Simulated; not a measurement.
# From PBE to G0W0: SnS2 (layers cut from the bulk crystal), part 2 of 2

Wanted: the fundamental gap of SnS2 (layers cut from the bulk crystal) with a many-body correction, and what it costs.

PBE, then G0W0 on it, plane waves, PAW. Known limits of the many-body steps: not at the basis limit; coarse mesh for a sheet; no spin-orbit coupling.

So far. Step 3 (Bands along the symmetry lines): The gap is indirect, with the least direct gap 0.26 eV higher.

## 4. G0W0 on the 6×6×1 mesh

Now the one-shot GW correction: screening in the RPA, then the self-energy of the levels asked for. This step takes PAW set soft_1 files.

This step: G0W0 on PBE, plane waves, PAW; PAW set soft_1.

File input.yaml:

```yaml
crystal:
  lattice:
    - [3.6673868508, 0.0, 0.0]
    - [-1.8336934254, 3.1760501783, 0.0]
    - [0.0, 0.0, 29.1]
  atoms:
    - { symbol: S, position: [0.0, 0.0, 0.4490439203] }
    - { symbol: Sn, position: [0.3333333333, 0.6666666667, 0.5] }
    - { symbol: S, position: [0.6666666667, 0.3333333333, 0.5509560797] }
  periodic: [true, true, false]
kpoints:
  mp_grid: { grid: [6, 6, 1] }
hamiltonian:
  xc: pbe
  pseudopotentials: { kind: paw, paw: { folder: soft_1 } }
scf:
  occupations: { method: fixed }
  convergence: { dr2_threshold: 1.0e-10 }
gw:
  n_empty_bands: 403
  ecut_chi: 65.0
  qp_bands: [v2, c2]
  qp_kpoints: band_edges
  screening: { model: contour_deformation }
```

The run is started by

```sh
$ dft run input.yaml --threads 4 --pin off --max-ram 17510MiB --backend cpu --events-out ev --progress --plain --runs-dir out
```

Numbers of over 12 decimals in the logs are rounded to 6 here.

What it wrote:

```text
[...]
Crystal: 3 atoms, lattice volume = 338.951 Å³
Basis set: ecut = 420 eV, 6577 PW (Γ)
Bands: 17, of which v1, the nominal top of the filled ones, is band 13 counted from 1 (12 counted from 0)
Symmetry: 12 space group operations
[...]
k-points: 7 of 36
[...]
SCF iter   1: F=—  HF=-7830.068905 eV  |F-HF|=—  |Δ(HF+E_count)|=         —  Δρ=1.82e-2  dr2=1.80e0  ethr=3.10e-3  ⟨swp⟩=8.1  Hψ=776  notcnv=0  defer=12
[...]
SCF iter  11: F=-7829.543579 eV  HF=-7829.543579 eV  |F-HF|=1.55e-11  |Δ(HF+E_count)|=  6.47e-10  Δρ=4.14e-8  dr2=3.25e-12  ethr=1.00e-12  ⟨swp⟩=17.7  Hψ=983  notcnv=0
SCF 1 converged in 11 iterations: F = -7829.543579 eV  dr2 = 3.25e-12
[...]
G₀W₀ screening: q 1/7
[... further progress lines ...]
SCF converged after 11 iterations
Free energy (F): -7829.543579 eV
[...]
Internal energy: -7829.543579 eV  (E = F + TS)
E sigma→0 (E₀):  -7829.543579 eV
Fermi energy:    -6.771825 eV
[...]
--- Band table (eV; the first three rows and the last of 7) ---
  k-point 0: bands = [... 9 lower, -7.2362, -7.2362, -6.8593, -6.8593, -4.3453, -2.9139, -1.3096, -1.3096]
  k-point 1: bands = [... 9 lower, -7.8817, -7.8325, -7.4892, -6.7718, -3.8239, -2.0774, -1.1115, -0.7350]
  k-point 2: bands = [... 9 lower, -8.7769, -8.6648, -7.2876, -6.9272, -4.6850, -1.8251, -0.5612, -0.1601]
  k-point 6: bands = [... 9 lower, -10.2937, -9.8850, -7.4113, -7.4113, -4.1058, -0.6363, -0.6363, 0.7746]
--- G₀W₀: contour deformation, 6 samples at zero and on the imaginary axis and 3 off it, 36 q-points, 403 empty bands' worth ---
  eigenvalues of the whole cell's RPA ε∞ on this k-mesh (on a slab, of 1 + 4πα/V) = 1.1576, 2.4797, 2.4797; static W/v taken at q = 0 is 0.590166
  bands read: the sum over 416 bands ends inside a degenerate multiplet in 2 slots, whose members it reads at an even weight; the widest, k=0: bands 416 to 417 (counted from 1) at 1/2 each
  gw.qp_kpoints: band_edges: 7 of 7 stored k-points solved, in 1 pass; an edge of the gap read off the rows below is read off those points alone
    ik  band        ε_KS         Σx   Σc(E_QP)       V_xc       Z   E_QP_lin       E_QP  E_QP is
     0    12     -6.8593   -18.2695     1.8670   -15.9110  0.7312    -7.3567    -7.3507  root
     0    13     -6.8593   -18.2695     1.8670   -15.9110  0.7312    -7.3567    -7.3507  root
     0    14     -4.3453   -11.2679    -2.9670   -15.0476  0.7749    -3.5211    -3.5326  root
     0    15     -2.9139    -7.9457    -3.6648   -12.3070  0.7842    -2.2079    -2.2173  root
     1    12     -7.4892   -17.4302     2.4625   -14.2977  0.7187    -8.1743    -8.1592  root
     1    13     -6.7718   -18.2116     1.8726   -15.8435  0.7322    -7.2732    -7.2674  root
     1    14     -3.8239   -11.7482    -3.1909   -15.8487  0.7549    -2.8940    -2.9143  root
     1    15     -2.0774    -7.8066    -3.7336   -12.2598  0.7753    -1.3480    -1.3577  root
     2    12     -7.2876   -17.8029     2.3698   -14.7890  0.7213    -7.9447    -7.9317  root
     2    13     -6.9272   -18.1478     1.9466   -15.6791  0.7295    -7.4561    -7.4492  root
     2    14     -4.6850   -10.6650    -3.0181   -14.5067  0.7643    -3.8485    -3.8615  root
     2    15     -1.8251    -7.7583    -3.7779   -12.2726  0.7786    -1.0749    -1.0888  root
     3    12     -7.2732   -17.8551     2.3279   -14.8894  0.7212    -7.9239    -7.9111  root
     3    13     -7.0263   -18.1363     1.9908   -15.6111  0.7278    -7.5683    -7.5607  root
     3    14     -5.1957   -10.5564    -2.8433   -14.1808  0.7674    -4.4043    -4.4145  root
     3    15     -1.9859    -7.5351    -3.7602   -12.0143  0.7696    -1.2643    -1.2669  root
     4    12     -7.5686   -17.4085     2.1038   -14.7282  0.7200    -8.1565    -8.1450  root
     4    13     -7.1047   -17.8272     2.2319   -14.9821  0.7260    -7.7284    -7.7178  root
     4    14     -3.8780   -11.7383    -3.2161   -15.8848  0.7488    -2.9250    -2.9476  root
     4    15     -1.1873    -7.7211    -3.9840   -12.5097  0.7936    -0.3588    -0.3826  root
     5    12     -7.6080   -17.4732     2.2397   -14.6300  0.7167    -8.2255    -8.2116  root
     5    13     -7.1241   -17.9483     2.2437   -15.0942  0.7239    -7.7453    -7.7345  root
     5    14     -4.3366   -11.2733    -3.0420   -15.1985  0.7548    -3.4364    -3.4535  root
     5    15     -1.0254    -7.7625    -3.9267   -12.4942  0.7771    -0.2022    -0.2203  root
     6    12     -7.4113   -17.7217     2.3163   -14.7849  0.7184    -8.0445    -8.0318  root
     6    13     -7.4113   -17.7217     2.3163   -14.7849  0.7184    -8.0445    -8.0318  root
     6    14     -4.1058   -11.1434    -3.1787   -15.2349  0.7506    -3.1724    -3.1931  root
     6    15     -0.6363    -7.7874    -4.0203   -12.6442  0.7714     0.2227     0.2002  root
```

The job ended after 1.7 min (4 threads of Arm Neoverse V1, shared host; peak memory 2.3 GiB).

This step gave:

```
bands summed                                 : 416
plane waves in the screening matrix          : 429
q-points in the mesh                         : 36
G0W0 gap on the mesh                         : 2.853 eV
k of the valence top                         : 0, 0.1667, 0
k of the conduction bottom                   : 0, -0.5, 0
starting gap on the mesh                     : 1.576 eV
Z at the valence top                         : 0.7322
Z at the conduction bottom                   : 0.7674
least direct G0W0 gap on the computed points : 3.146 eV
```

The gap on the mesh goes from 1.58 eV to 2.85 eV, a correction of +1.28 eV. Between the two edge states, bare exchange in place of the xc potential would open the gap by 5.99 eV, and correlation takes back 4.72 eV.

Limits: finite bands, cutoff and mesh; coarse mesh for a sheet; no spin-orbit coupling. v1 is the top filled band, c1 the lowest empty one. The levels before and after the correction (eV, zero at the valence-band top of each column):

```
           conduction bottom  valence top
Kohn-Sham               1.58         0.00
     G0W0               2.85         0.00
```

```
                    level  occupation  energy (eV)
Kohn-Sham  (0 0.167 0) v2           2       -0.717
Kohn-Sham  (0 0.167 0) v1           2        0.000
Kohn-Sham  (0 0.167 0) c1           0        2.948
Kohn-Sham  (0 0.167 0) c2           0        4.694
Kohn-Sham   (0 -0.5 0) v2           2       -0.501
Kohn-Sham   (0 -0.5 0) v1           2       -0.254
Kohn-Sham   (0 -0.5 0) c1           0        1.576
Kohn-Sham   (0 -0.5 0) c2           0        4.786
     G0W0  (0 0.167 0) v2           2       -0.892
     G0W0  (0 0.167 0) v1           2        0.000
     G0W0  (0 0.167 0) c1           0        4.353
     G0W0  (0 0.167 0) c2           0        5.910
     G0W0   (0 -0.5 0) v2           2       -0.644
     G0W0   (0 -0.5 0) v1           2       -0.293
     G0W0   (0 -0.5 0) c1           0        2.853
     G0W0   (0 -0.5 0) c2           0        6.000
```

How the two edges are built up, in eV (the quasiparticle level is the starting level plus Σx plus Σc less Vxc):

```
 run               edge  start      Σx     Σc     Vxc     Z     QP
G0W0        valence top  -6.77  -18.21   1.87  -15.84  0.73  -7.27
G0W0  conduction bottom  -5.20  -10.56  -2.84  -14.18  0.77  -4.41
```

The mesh misses an edge: the PBE gap is 1.58 eV on it and 1.57 eV over path and its own mesh together. Taking the shift of +1.28 eV as rigid gives 2.85 eV for the zone.

## 5. Spin-orbit coupling

Spin-orbit coupling can split or shift the edges; a non-collinear run measures by how much.

This step: DFT, PBE with spin-orbit coupling, plane waves, PAW; PAW set soft_1.

File input.yaml:

```yaml
crystal:
  lattice:
    - [3.6673868508, 0.0, 0.0]
    - [-1.8336934254, 3.1760501783, 0.0]
    - [0.0, 0.0, 29.1]
  atoms:
    - { symbol: S, position: [0.0, 0.0, 0.4490439203] }
    - { symbol: Sn, position: [0.3333333333, 0.6666666667, 0.5] }
    - { symbol: S, position: [0.6666666667, 0.3333333333, 0.5509560797] }
  periodic: [true, true, false]
kpoints:
  mp_grid: { grid: [6, 6, 1] }
  band_path:
    path:
      - [0.0, 0.0, 0.0]
      - [0.5, 0.0, 0.0]
      - [0.3333333333, 0.3333333333, 0.0]
      - [0.15, 0.0, 0.0]
    npoints: 1
hamiltonian:
  xc: pbe
  pseudopotentials: { kind: paw_fr, paw: { folder: soft_1 } }
scf:
  occupations: { method: fixed }
  n_extra_bands: 10
magnetization:
  noncollinear: true
  spin_orbit: true
output:
  eigenvalues: true
  forces: true
  stress: true
```

What it wrote:

```text
[...]
non-collinear run that drives no moment, with spin-orbit: no starting moment large enough to seed its density (crystal.atoms[].spin), no starting occupations that ask for one, no magnetisation constraint and no magnetic field, so the semilocal B_xc is pinned to zero
Crystal: 3 atoms, lattice volume = 338.951 Å³
Basis set: ecut = 420 eV, 6577 PW (Γ), exchange–correlation on 50×50×400 points (8 copies of the dense FFT grid, shifted against one another)
Bands: 36, of which v1, the nominal top of the filled ones, is band 26 counted from 1 (25 counted from 0)
Symmetry: 12 space group operations + 12 with time reversal
[...]
k-points: 7 of 36
Projection manifold: j_resolved (fully-relativistic pseudo-atomic orbitals)
[...]
SCF iter   1: F=—  HF=-7832.208365 eV  |F-HF|=—  |Δ(HF+E_count)|=         —  Δρ=1.82e-2  dr2=1.78e0  dr2_m=0.00e0 (ungated)  ethr=3.10e-3  |M|=0.00e0 ∫|m|=0.00e0 μB  |m|>n=0.0e0 m-floor=0.0e0 τ_xc=0.0e0  β_m=0.30  ⟨swp⟩=8.0  Hψ=725  notcnv=0  defer=40
[...]
SCF iter   9: F=-7831.690363 eV  HF=-7831.690363 eV  |F-HF|=1.33e-9  |Δ(HF+E_count)|=   3.56e-8  Δρ=9.54e-7  dr2=2.03e-9  dr2_m=0.00e0 (ungated)  ethr=3.85e-10  |M|=0.00e0 ∫|m|=0.00e0 μB  |m|>n=0.0e0 m-floor=0.0e0 τ_xc=0.0e0  ⟨swp⟩=31.3  Hψ=1358  notcnv=0
SCF 1 converged in 9 iterations: F = -7831.690363 eV  dr2 = 2.03e-9
[...]
SCF converged after 9 iterations
Magnetization: |M| = 0.0000 μB,  M = (+0.0000, +0.0000, +0.0000) μB
Absolute magnetization: 0.0000 μB (∫|m|)
  site 0: m = (+0.0000, +0.0000, +0.0000) μB, |m| = 0.0000 μB  (R = 1.07 Å)
  site 1: m = (+0.0000, +0.0000, +0.0000) μB, |m| = 0.0000 μB  (R = 1.07 Å)
  site 2: m = (+0.0000, +0.0000, +0.0000) μB, |m| = 0.0000 μB  (R = 1.07 Å)
Free energy (F): -7831.690363 eV
[...]
Internal energy: -7831.690363 eV  (E = F + TS)
E sigma→0 (E₀):  -7831.690363 eV
Fermi energy:    -6.769083 eV
[...]
--- Forces (eV/Å), atoms counted from 1 ---
  atom   1  S      0.00000000    -0.00000000    -0.06896772
  atom   2  Sn     0.00000000     0.00000000     0.00000000
  atom   3  S      0.00000000     0.00000000     0.06896772
  max |Σ_I F_I| component: 0.00e0 eV/Å
--- 2D stress c σ (N/m, compression-positive) ---
        0.980496      -0.000000       0.000000
        0.000000       0.980496       0.000000
        0.000000       0.000000       0.000000
  P = ½ c Tr σ = 0.9805 N/m
--- Band table (eV; the first three rows and the last of 7) ---
  k-point 0: bands = [... 22 lower, -6.8803, -6.8803, -6.8341, -6.8341, -4.3397, -4.3397, -2.9524, -2.9524, ... 6 higher]
  k-point 1: bands = [... 22 lower, -7.4842, -7.4842, -6.7691, -6.7691, -3.8211, -3.8211, -2.1208, -2.1208, ... 6 higher]
  k-point 2: bands = [... 22 lower, -7.2875, -7.2875, -6.9240, -6.9240, -4.6813, -4.6813, -1.8461, -1.8461, ... 6 higher]
  k-point 6: bands = [... 22 lower, -7.4154, -7.4154, -7.4046, -7.4046, -4.1011, -4.1011, -0.7566, -0.7566, ... 6 higher]
  ° read free of the cell's end (the report's vacuum.weakly_bound_levels)
```

It took 8.2 s on 4 threads; peak memory 1.1 GiB.

Numbers from this step:

```yaml
gap: 1.575 eV
valence_top_at: k = (0.150, 0.000, 0.000)
conduction_bottom_at: M
least_direct_gap: 1.833 eV
cell_height: 29.10 Å
thickness_between_outer_atoms: 2.966 Å
ionisation_potential_top_face: 6.765 eV
electron_affinity_top_face: 5.190 eV
```

The gap is that of PBE.

With spin-orbit coupling the PBE gap goes from 1.572 eV to 1.575 eV, a change of +0.003 eV, read at the same corners and edge points and on the mesh. Added to the G0W0 gap, 2.848 eV (2.853 eV on the mesh, less 0.004 eV for edges off it), it gives 2.852 eV.

## 6. Summary of results

```
PBE gap                              : 1.57 eV, indirect
G0W0 gap on the mesh                 : 2.85 eV, from k = (0.000, 0.167, 0.000) to k = (0.000, -0.500, 0.000)
G0W0 gap over the zone (rigid shift) : 2.85 eV
with the spin-orbit change           : 2.85 eV
GW settings                          : 6×6×1 mesh, 403 empty bands, screening to 65 eV, PAW set soft_1 files
known limits                         : not at the basis limit; coarse mesh for a sheet
```

What this shows: G0W0 changes the gap by +1.28 eV, from 1.58 eV to 2.85 eV on the mesh: the valence edge shifts by −0.50 eV and the conduction edge by +0.78 eV on the run's own scale; in a sheet such absolute shifts are far from their band limit. Z is 0.73 and 0.77 at the edges, as usual for well-defined quasiparticles. The GW step took 1.7 min, about 39 times the 2.6 s of the PBE step. The run is at finite bands, cutoff and mesh; with a second rung (179 bands and 36 eV gave 2.87 eV, 416 bands and 65 eV 2.85 eV), a line in one over the bands estimates the limit at 2.84 eV on this mesh. The mesh in the plane is coarse for a sheet; gap and any exciton binding can still move on denser ones.

[Paths, hosts, dates, memory and timing lines, banners, echoed tables and standing remarks are left out of the program output.]

[Logs are printed without paths, hosts, clocks, repeated set-up lines and the standing remarks that a program may print on its own settings, such as how far it seeks lower states.]

[Runs of the session that timed out or met a known fault of the program may be left out.]

[Cells called generated may have been cut or substituted from an entry of the Crystallography Open Database or the Materials Project.]

[Hosts, paths, dates, database ids (printed as entryN), source tags and the programs' standing remarks are cut or masked in the printed files.]
